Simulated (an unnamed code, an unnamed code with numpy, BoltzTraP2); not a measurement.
# BeTe: deformation potentials from strained cells

Wanted: volume and shear deformation potentials of BeTe, with elastic constants from the same runs. The cell was relaxed beforehand at this level; its volume lies 6.9 % over that of the starting entry.

Main program and level: unnamed code; DFT PBE, scalar-relativistic, plane waves, PAW.

This is a report of a sequence of runs, with most program output left out.

The database entry behind the starting cell differs from later determinations by our own check (an axis about 1.5 % short against later determinations), so it need not match the best structure at ambient conditions.

### Step 1. Starting point

It takes space group F-43m (No. 216, cubic). Conventional cell: a = 5.664 Å, b = 5.664 Å, c = 5.664 Å, α = 90.00°, β = 90.00°, γ = 90.00°. Nearest to Be lie 4 Te at 2.45 Å. Nearest to Te lie 4 Be at 2.45 Å. Farther neighbours and most contacts between anions are not listed.

Structure file:

```cif
data_structure
_symmetry_space_group_name_H-M 'F-43m'
_symmetry_Int_Tables_number 216
_cell_length_a 5.6637
_cell_length_b 5.6637
_cell_length_c 5.6637
_cell_angle_alpha 90.000
_cell_angle_beta 90.000
_cell_angle_gamma 90.000
_cell_volume 181.68
loop_
_atom_site_label
_atom_site_type_symbol
_atom_site_symmetry_multiplicity
_atom_site_Wyckoff_symbol
_atom_site_fract_x
_atom_site_fract_y
_atom_site_fract_z
_atom_site_occupancy
Be1 Be 4 a 0.00000 0.00000 0.00000 1
Te1 Te 4 c 0.25000 0.25000 0.25000 1
```

### Step 2. Tight relaxation

The runs that follow take small differences, which need a base closer to rest than an ordinary relaxation gives.

Contents of input.yaml:

```yaml
crystal:
  lattice:
    - [0.0, 2.8318744347, 2.8318744347]
    - [2.8318744347, 0.0, 2.8318744347]
    - [2.8318744347, 2.8318744347, 0.0]
  atoms:
    - { symbol: Be, position: [0.0, 0.0, 0.0] }
    - { symbol: Te, position: [0.75, 0.75, 0.75] }
kpoints:
  mp_grid: { grid: [8, 8, 8] }
hamiltonian:
  xc: pbe
scf:
  occupations: { method: fixed }
output:
  forces: true
  stress: true
  eigenvalues: true
relax:
  adjacent_minimum: "off"
  f_tol: 0.001
  max_steps: 60
  cell: { stress_tol: 0.01 }
```

On the command line:

```
$ dft run input.yaml --threads 2 --pin off --max-ram 5120MiB --backend cpu --events-out ev --progress --plain --runs-dir out
```

It took 2.2 s on 2 threads of Arm Neoverse V2, shared host; peak memory 0.3 GiB.

Little changed from the start: no atom moved by 0.005 Å and no cell edge by 0.1 %.

This step gave:

| Property | Result |
| --- | --- |
| free energy | -7073.4448 eV |
| pressure | 0.004910 GPa |
| energy per atom | -3536.7224 eV |
| volume per atom | 22.71 Å³ |
| VBM k | 0, 0, 0 |
| CBM k | 0, -0.5, -0.5 |
| gap on the ground-state mesh | 2.028 eV |
| direct gap on the ground-state mesh | 3.642 eV |

### Step 3. Effective masses

The curvature is taken from levels at small steps around each extremum, in 13 directions and at two step lengths.

input.yaml, the sections that differ from step 2:

```yaml
scf:
  occupations: { method: gaussian, width: 0.01 }
  n_extra_bands: 8
output:
  eigenvalues: true
  eigenstates:
    kpoints:
      - [0.0, -0.5, -0.5]
      - [0.0, -0.496394345, -0.496394345]
      - [0.003605655, -0.5, -0.496394345]
      - [0.003605655, -0.496394345, -0.5]
      - [0.002549583, -0.497450417, -0.494900834]
      - [-0.002549583, -0.497450417, -0.5]
      - [0.002549583, -0.494900834, -0.497450417]
      - [-0.002549583, -0.5, -0.497450417]
      [... 98 more points cut here ...]
checkpoint:
  read: start.run
  write: ck
  compress: false
  write_wavefunctions: false
  write_every: 100000
# crystal, kpoints, hamiltonian: as in step 2
# relax: removed
```

Wall time 3.6 s (2 threads); peak memory 0.29 GiB.

This step gave:

```
gap                             : 2.028 eV
least direct gap at the extrema : 3.642 eV
```

Principal masses from central differences at 0.008 and 0.03 1/Å; none where several bands meet, where no mass tensor could be fitted or where the gap at the point is too small for a parabola. Band extrema:

| band | point | k1 | k2 | k3 | valleys in the zone | degeneracy | E - E_VBM (eV) | direct gap there (eV) | m1 (m_e) | m2 (m_e) | m3 (m_e) | DOS mass of one valley (m_e) | conductivity mass (m_e) | non-parabolicity (1/eV) |
| --- | --- | --- | --- | --- | --- | --- | --- | --- | --- | --- | --- | --- | --- | --- |
| conduction | X | 0 | -0.5 | -0.5 | 3 | 1 | 2.028 | 4.605 | 0.258 | 0.258 | 1.88 | 0.5 | 0.362 | - |
| valence | Γ | 0 | 0 | 0 | 1 | 3 | 0 | 3.642 | - | - | - | - | - | - |

The refined gap is 2.028 eV, within a few meV of the value on the ground-state mesh. The valence top is threefold here, which spin–orbit coupling would split.

### Step 4. Strained cell: uniform, +0.5 %

Uniform scaling of the cell gives the volume potentials and the stiffness against it.

The cell differs from the one that the last finished run ended in (a 4.005 → 4.025 Å, b 4.005 → 4.025 Å, c 4.005 → 4.025 Å).

Contents of input.yaml:

```yaml
crystal:
  lattice:
    - [0.0, 2.8460338069, 2.8460338069]
    - [2.8460338069, 0.0, 2.8460338069]
    - [2.8460338069, 2.8460338069, 0.0]
  atoms:
    - { symbol: Be, position: [0.0, 0.0, 0.0] }
    - { symbol: Te, position: [0.75, 0.75, 0.75] }
kpoints:
  mp_grid: { grid: [6, 6, 6] }
hamiltonian:
  xc: pbe
scf:
  occupations: { method: gaussian, width: 0.01 }
  n_extra_bands: 8
output:
  forces: true
  stress: true
  eigenvalues: true
  eigenstates:
    kpoints: [[0.0, 0.5, 0.5], [0.5, 0.0, 0.5], [0.5, 0.5, 0.0], [0.0, 0.0, 0.0]]
  write_potential: true
  volumetric_format: npy
```

The job ended after 1 s (2 threads; peak memory 0.28 GiB).

From the run's Fermi level; bands 1 to 9 are filled. Levels at the listed points:

| k1 | k2 | k3 | band 7 (eV) | band 8 (eV) | band 9 (eV) | band 10 (eV) | band 11 (eV) | band 12 (eV) |
| --- | --- | --- | --- | --- | --- | --- | --- | --- |
| 0 | 0.5 | 0.5 | -5.972 | -3.554 | -3.554 | 1.031 | 1.69 | 8.506 |
| 0.5 | 0 | 0.5 | -5.972 | -3.554 | -3.554 | 1.031 | 1.69 | 8.506 |
| 0.5 | 0.5 | 0 | -5.972 | -3.554 | -3.554 | 1.031 | 1.69 | 8.506 |
| 0 | 0 | 0 | -1.031 | -1.031 | -1.031 | 2.564 | 2.62 | 2.62 |

The pressure is -0.78 GPa.

The run ends at a pressure of -0.78 GPa.

### Step 5. Strained cell: uniform, -0.5 %

The opposite sign, so that central differences cancel the even orders.

The cell differs from the one that the last finished run ended in (a 4.025 → 3.985 Å, b 4.025 → 3.985 Å, c 4.025 → 3.985 Å).

input.yaml: that of step 4 with these lines changed.

```diff
@@ -2,5 +2,5 @@
   lattice:
-    - [0.0, 2.8460338069, 2.8460338069]
-    - [2.8460338069, 0.0, 2.8460338069]
-    - [2.8460338069, 2.8460338069, 0.0]
+    - [0.0, 2.8177150625, 2.8177150625]
+    - [2.8177150625, 0.0, 2.8177150625]
+    - [2.8177150625, 2.8177150625, 0.0]
   atoms:
```

Wall time 1 s (2 threads); peak memory 0.28 GiB; 1.8 s of CPU time.

From the run's Fermi level; bands 1 to 9 are filled. Levels at the listed points:

| k1 | k2 | k3 | band 7 (eV) | band 8 (eV) | band 9 (eV) | band 10 (eV) | band 11 (eV) | band 12 (eV) |
| --- | --- | --- | --- | --- | --- | --- | --- | --- |
| 0 | 0.5 | 0.5 | -6.093 | -3.628 | -3.628 | 0.9958 | 1.688 | 8.736 |
| 0.5 | 0 | 0.5 | -6.093 | -3.628 | -3.628 | 0.9958 | 1.688 | 8.736 |
| 0.5 | 0.5 | 0 | -6.093 | -3.628 | -3.628 | 0.9958 | 1.688 | 8.736 |
| 0 | 0 | 0 | -0.9958 | -0.9958 | -0.9958 | 2.633 | 2.633 | 2.633 |

The pressure is 0.92 GPa.

The run ends at a pressure of 0.92 GPa.

### Step 6. Strained cell: along z, +0.5 %

A stretch along z lowers the symmetry: it can split degenerate edges and shift valleys on the z axis against those on x and y.

The cell differs from the one that the last finished run ended in (a 3.985 → 4.015 Å, b 3.985 → 4.015 Å, c 3.985 → 4.005 Å).

input.yaml: that of step 5 with these lines changed.

```diff
@@ -2,5 +2,5 @@
   lattice:
-    - [0.0, 2.8177150625, 2.8177150625]
-    - [2.8177150625, 0.0, 2.8177150625]
-    - [2.8177150625, 2.8177150625, 0.0]
+    - [0.0, 2.8318744347, 2.8460338069]
+    - [2.8318744347, 0.0, 2.8460338069]
+    - [2.8318744347, 2.8318744347, 0.0]
   atoms:
```

It took 1.7 s on 2 threads; peak memory 0.3 GiB.

From the run's Fermi level; bands 1 to 9 are filled. Levels at the listed points:

| k1 | k2 | k3 | band 7 (eV) | band 8 (eV) | band 9 (eV) | band 10 (eV) | band 11 (eV) | band 12 (eV) |
| --- | --- | --- | --- | --- | --- | --- | --- | --- |
| 0 | 0.5 | 0.5 | -6.002 | -3.593 | -3.584 | 1.01 | 1.677 | 8.576 |
| 0.5 | 0 | 0.5 | -6.002 | -3.593 | -3.584 | 1.01 | 1.677 | 8.576 |
| 0.5 | 0.5 | 0 | -6.029 | -3.555 | -3.555 | 1.042 | 1.718 | 8.578 |
| 0 | 0 | 0 | -1.036 | -1.01 | -1.01 | 2.622 | 2.622 | 2.632 |

At this level the gap is 2.02 eV on the k-mesh of the self-consistent run, which can miss the band edges.

### Step 7. Strained cell: along z, -0.5 %

The cell differs from the one that the last finished run ended in (a 4.015 → 3.995 Å, b 4.015 → 3.995 Å, γ 59.8 → 60.2°).

input.yaml: that of step 6 with these lines changed.

```diff
@@ -2,4 +2,4 @@
   lattice:
-    - [0.0, 2.8318744347, 2.8460338069]
-    - [2.8318744347, 0.0, 2.8460338069]
+    - [0.0, 2.8318744347, 2.8177150625]
+    - [2.8318744347, 0.0, 2.8177150625]
     - [2.8318744347, 2.8318744347, 0.0]
```

It took 1.6 s on 2 threads; peak memory 0.3 GiB; 3.1 s of CPU time.

From the run's Fermi level; bands 1 to 9 are filled. Levels at the listed points:

| k1 | k2 | k3 | band 7 (eV) | band 8 (eV) | band 9 (eV) | band 10 (eV) | band 11 (eV) | band 12 (eV) |
| --- | --- | --- | --- | --- | --- | --- | --- | --- |
| 0 | 0.5 | 0.5 | -6.059 | -3.594 | -3.585 | 1.021 | 1.705 | 8.649 |
| 0.5 | 0 | 0.5 | -6.059 | -3.594 | -3.585 | 1.021 | 1.705 | 8.649 |
| 0.5 | 0.5 | 0 | -6.032 | -3.623 | -3.623 | 0.9877 | 1.664 | 8.666 |
| 0 | 0 | 0 | -1.014 | -1.014 | -0.9877 | 2.624 | 2.635 | 2.635 |

The run ends at a pressure of 0.33 GPa.

### Step 8. Strained cell: shear along [111], +0.5 %

A shear along [111] gives the trigonal potential and C44. The ions follow it, since the sublattices can shift against each other.

The cell differs from the one that the last finished run ended in (a 3.995 → 4.025 Å, b 3.995 → 4.025 Å, c 4.005 → 4.025 Å, α 59.9 → 59.3°, β 59.9 → 59.3°, γ 60.2 → 59.3°).

input.yaml, the sections that differ from step 7:

```yaml
crystal:
  lattice:
    - [0.0283187443, 2.8460338069, 2.8460338069]
    - [2.8460338069, 0.0283187443, 2.8460338069]
    - [2.8460338069, 2.8460338069, 0.0283187443]
  atoms:
    - { symbol: Be, position: [0.0, 0.0, 0.0] }
    - { symbol: Te, position: [0.75, 0.75, 0.75] }
relax:
  adjacent_minimum: "off"
  f_tol: 0.002
  max_steps: 30
# kpoints, hamiltonian, scf, output: as in step 7
```

Elapsed: 3.8 s, on 2 threads; peak memory 0.32 GiB; 7.3 s of CPU time.

From the run's Fermi level; bands 1 to 9 are filled. Levels at the listed points:

| k1 | k2 | k3 | band 7 (eV) | band 8 (eV) | band 9 (eV) | band 10 (eV) | band 11 (eV) | band 12 (eV) |
| --- | --- | --- | --- | --- | --- | --- | --- | --- |
| 0 | 0.5 | 0.5 | -6.048 | -3.66 | -3.551 | 0.9914 | 1.681 | 8.575 |
| 0.5 | 0 | 0.5 | -6.048 | -3.66 | -3.551 | 0.9914 | 1.681 | 8.575 |
| 0.5 | 0.5 | 0 | -6.048 | -3.66 | -3.551 | 0.9914 | 1.681 | 8.575 |
| 0 | 0 | 0 | -1.105 | -0.9914 | -0.9914 | 2.441 | 2.659 | 2.659 |

### Step 9. Strained cell: shear along [111], -0.5 %

The cell differs from the one that the last finished run ended in (a 4.025 → 3.985 Å, b 4.025 → 3.985 Å, c 4.025 → 3.985 Å, α 59.3 → 60.7°, β 59.3 → 60.7°, γ 59.3 → 60.7°).

input.yaml: that of step 8 with these lines changed.

```diff
@@ -2,5 +2,5 @@
   lattice:
-    - [0.0283187443, 2.8460338069, 2.8460338069]
-    - [2.8460338069, 0.0283187443, 2.8460338069]
-    - [2.8460338069, 2.8460338069, 0.0283187443]
+    - [-0.0283187443, 2.8177150625, 2.8177150625]
+    - [2.8177150625, -0.0283187443, 2.8177150625]
+    - [2.8177150625, 2.8177150625, -0.0283187443]
   atoms:
```

Run time: 3.7 s. Hardware: 2 threads; peak memory 0.32 GiB.

From the run's Fermi level; bands 1 to 9 are filled. Levels at the listed points:

| k1 | k2 | k3 | band 7 (eV) | band 8 (eV) | band 9 (eV) | band 10 (eV) | band 11 (eV) | band 12 (eV) |
| --- | --- | --- | --- | --- | --- | --- | --- | --- |
| 0 | 0.5 | 0.5 | -6.065 | -3.679 | -3.567 | 0.9739 | 1.664 | 8.549 |
| 0.5 | 0 | 0.5 | -6.065 | -3.679 | -3.567 | 0.9739 | 1.664 | 8.549 |
| 0.5 | 0.5 | 0 | -6.065 | -3.679 | -3.567 | 0.9739 | 1.664 | 8.549 |
| 0 | 0 | 0 | -1.083 | -1.083 | -0.9738 | 2.539 | 2.547 | 2.547 |

The relaxation ends 0.2 meV an atom lower, with a largest force component of 1.6e-4 eV/Å.

### Step 10. Deformation potentials

Levels of different cells share no zero. Differences between bands need none; single edges are taken against the potential at the nuclei and a deep semicore band.

This step: DFT PBE, scalar-relativistic, plane waves, PAW (unnamed code with numpy post-processing).

Numbers from this step:

```yaml
bulk_modulus: 56.7 GPa
conduction_volume_potential: 0.326 eV, from the deepest semicore band
valence_volume_potential: -2.022 eV, from the deepest semicore band
c11: 96.7 GPa
c12: 36.5 GPa
c44: 49.5 GPa
shear_deformation_potential_b: -1.775 eV (Bir-Pikus, valence band at Γ)
shear_deformation_potential_d: -4.274 eV (Bir-Pikus, valence band at Γ)
u_of_the_x_valleys: 6.627 eV, Herring-Vogt Xi_u of that conduction valley
effective_acoustic_potentials: 4.44, 6.09 eV, electrons and holes, as the scattering model takes them: the volume part, with a shear part where a uniaxial potential or b and d were obtained; below cubic symmetry the r.m.s. over the strain directions that were run, each counted once
volume_deformation_potential_of_the_gap: 2.348 eV, dE_gap/dlnV
pressure_coefficient_of_the_gap: -41.4 meV/GPa
```

Central differences at +-0.005; hydro per unit volume strain; trig: xy = yz = xz; mean over a degenerate set; potential at the nuclei: smooth potential under a Gaussian of 0.2 Å, mean over atoms; neither reference gives absolute potentials. Deformation, by row:

| strain | band | point | kx (Å⁻¹) | ky (Å⁻¹) | kz (Å⁻¹) | dE/d(strain), from the electrostatic potential at the nuclei (eV) | the same from the deepest semicore band (eV) | lowest branch less the mean (eV) | highest branch less the mean (eV) |
| --- | --- | --- | --- | --- | --- | --- | --- | --- | --- |
| hydro | conduction | X | -1.109 | 0 | 0 | 2.462 | 0.326 | - | - |
| hydro | valence | Γ | 0 | 0 | 0 | 0.114 | -2.022 | 0 | 0 |
| zz | conduction | X | -1.109 | 0 | 0 | 0.262 | -1.83 | - | - |
| zz | conduction | X | 0 | 0 | -1.109 | 6.889 | 4.797 | - | - |
| zz | valence | Γ | 0 | 0 | 0 | 0.114 | -1.979 | -3.55 | 1.775 |
| trig | conduction | X | -1.109 | 0 | 0 | 0.03 | 0.034 | - | - |
| trig | valence | Γ | 0 | 0 | 0 | 0.001 | 0.006 | -14.8 | 7.402 |

One per cent more volume, by uniform scaling, moves the gap of 2.03 eV by +23 meV.

### Step 11. Outcome

```json
{
  "bulk modulus": "56.7 GPa",
  "conduction volume potential": "0.326 eV, from the deepest semicore band",
  "valence volume potential": "-2.022 eV, from the deepest semicore band",
  "C11": "96.7 GPa",
  "C12": "36.5 GPa",
  "C44": "49.5 GPa",
  "shear deformation potential b": "-1.775 eV (Bir-Pikus, valence band at Γ)",
  "shear deformation potential d": "-4.274 eV (Bir-Pikus, valence band at Γ)",
  "Ξu of the X valleys": "6.627 eV, Herring-Vogt Xi_u of that conduction valley",
  "effective acoustic potentials": "4.44, 6.09 eV, electrons and holes, as the scattering model takes them: the volume part, with a shear part where a uniaxial potential or b and d were obtained; below cubic symmetry the r.m.s. over the strain directions that were run, each counted once",
  "volume deformation potential of the gap": "2.348 eV, dE_gap/dlnV",
  "pressure coefficient of the gap": "-41.4 meV/GPa"
}
```

What this shows: The gap changes by 2.35 eV per unit of uniform volume strain, and by -41 meV per GPa of hydrostatic pressure. Uniform shrinking of the cell narrows the gap. A stretch along a cube axis splits the equivalent conduction valleys, which repopulates them and changes the conductivity mass. Differences between bands need no reference. Shifts of a single edge depend on the reference, and neither one used here is absolute. Spin–orbit coupling is left out, which can shift and split bands of the heavier elements.

[Launcher and loader lines and one remark on files are left out of these logs.]

[Logs are printed without paths, hosts, clocks, repeated set-up lines and the standing remarks that a program may print on its own settings, such as how far it seeks lower states.]

[Hosts, paths, dates, database ids (printed as entryN), source tags and the programs' standing remarks are cut or masked in the printed files.]
